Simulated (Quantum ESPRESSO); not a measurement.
The K K edge of atom 2 in KCaCl3 (Cm), with 7 Cl at 3.75 to 3.83 Å and 5 Cl at 3.88 to 3.89 Å (distorted cuboctahedral, site symmetry m), was computed in 2 ways: full core hole (charged cell) and no core hole. Program and functional: Quantum ESPRESSO XSpectra, LDA, Lorentzian half width 0.37 eV up to 4 eV, rising linearly to 2.5 eV at 25 eV; cells of 5 atoms.

Each run is counted from its own lowest empty level or Fermi level and scaled to a mean of 1 over its first 20 eV. (XSpectra's own axis starts at xe0, in the gap; it has been shifted.)

| E (eV) | run 1 | run 2 |
| --- | --- | --- |
| -2.0 | 0.03 | 0.04 |
| -1.0 | 0.05 | 0.05 |
| 0.0 | 0.08 | 0.08 |
| 1.0 | 0.21 | 0.19 |
| 2.0 | 0.50 | 0.28 |
| 3.0 | 0.99 | 1.09 |
| 4.0 | 1.34 | 2.20 |
| 5.0 | 1.92 | 2.32 |
| 6.0 | 1.55 | 1.22 |
| 7.0 | 0.81 | 0.70 |
| 8.0 | 0.61 | 0.61 |
| 9.0 | 0.58 | 0.59 |
| 10.0 | 0.69 | 0.68 |
| 11.0 | 0.89 | 0.87 |
| 12.0 | 1.13 | 1.13 |
| 13.0 | 1.26 | 1.26 |
| 14.0 | 1.32 | 1.22 |
| 15.0 | 1.33 | 1.18 |
| 16.0 | 1.26 | 1.17 |
| 17.0 | 1.11 | 1.07 |
| 18.0 | 1.00 | 0.94 |
| 19.0 | 0.96 | 0.86 |
| 20.0 | 0.96 | 0.84 |
| 21.0 | 0.98 | 0.86 |
| 22.0 | 1.00 | 0.90 |
| 23.0 | 1.00 | 0.92 |
| 24.0 | 1.02 | 0.93 |
| 25.0 | 1.06 | 0.95 |
| 26.0 | 1.11 | 1.00 |
| 27.0 | 1.14 | 1.03 |
| 28.0 | 1.14 | 1.01 |
| 29.0 | 1.08 | 0.94 |
| 30.0 | 0.99 | 0.86 |
| 31.0 | 0.93 | 0.79 |
| 32.0 | 0.88 | 0.75 |

Which run is which?

Run 1: no core hole (area from −2 to 6 eV 6.0, main maxima 5.3 eV (2.07), 14.8 eV (1.33) and 27.5 eV (1.15)). Run 2: full core hole (charged cell) (area from −2 to 6 eV 6.9, main maxima 4.6 eV (2.44), 13.0 eV (1.26) and 27.3 eV (1.03)). With each curve scaled to its own mean, the area from −2 to 6 eV with the hole is 6.9 against 6.0, and the centre of weight from −1 to 20 eV moves by -0.4 eV: the hole pulls the absorber's empty states down.

Wall times in the study that this comes from, which may hold more runs than are used here (LDA, KCaCl3, 5 atoms, cutoff 46 Ry), on shared hosts:

| program | run | k-mesh | core hole | hardware | wall time |
| --- | --- | --- | --- | --- | --- |
| Quantum ESPRESSO's pw.x | SCF | 5×5×5 | – | 4 MPI ranks of Intel Xeon Platinum 8259CL at 2.50GHz (Skylake/Cascade Lake) | 58 s |
| Quantum ESPRESSO's xspectra.x | a stored spectrum broadened anew | 4×4×4 | – | 1 thread of Intel Xeon Platinum 8259CL at 2.50GHz (Skylake/Cascade Lake) | 5.4 s |
| Quantum ESPRESSO's pw.x | SCF | 4×4×4 | FCH | 4 MPI ranks of Intel Xeon Platinum 8259CL at 2.50GHz (Skylake/Cascade Lake) | 36 s |
| Quantum ESPRESSO's xspectra.x | a stored spectrum broadened anew | 4×4×4 | FCH | 1 thread of Intel Xeon Platinum 8259CL at 2.50GHz (Skylake/Cascade Lake) | 5.3 s |

Each time is that of one step. Some steps read the files of earlier runs, which need not all be listed here.

[Hosts, paths, dates, database ids (printed as entryN), source tags and the programs' standing remarks are cut or masked in the printed files.]

[Lists of maxima count a maximum above −3 eV only where it reaches 4 % of the highest in the window and stands out from its surroundings by 2 % of it (1.5 % where it reaches 55 %); shoulders and weaker maxima are passed over, and of the rest the first, up to two pre-edge ones and the few strongest are named.]

[This study's Quantum ESPRESSO runs used version 7.5.]
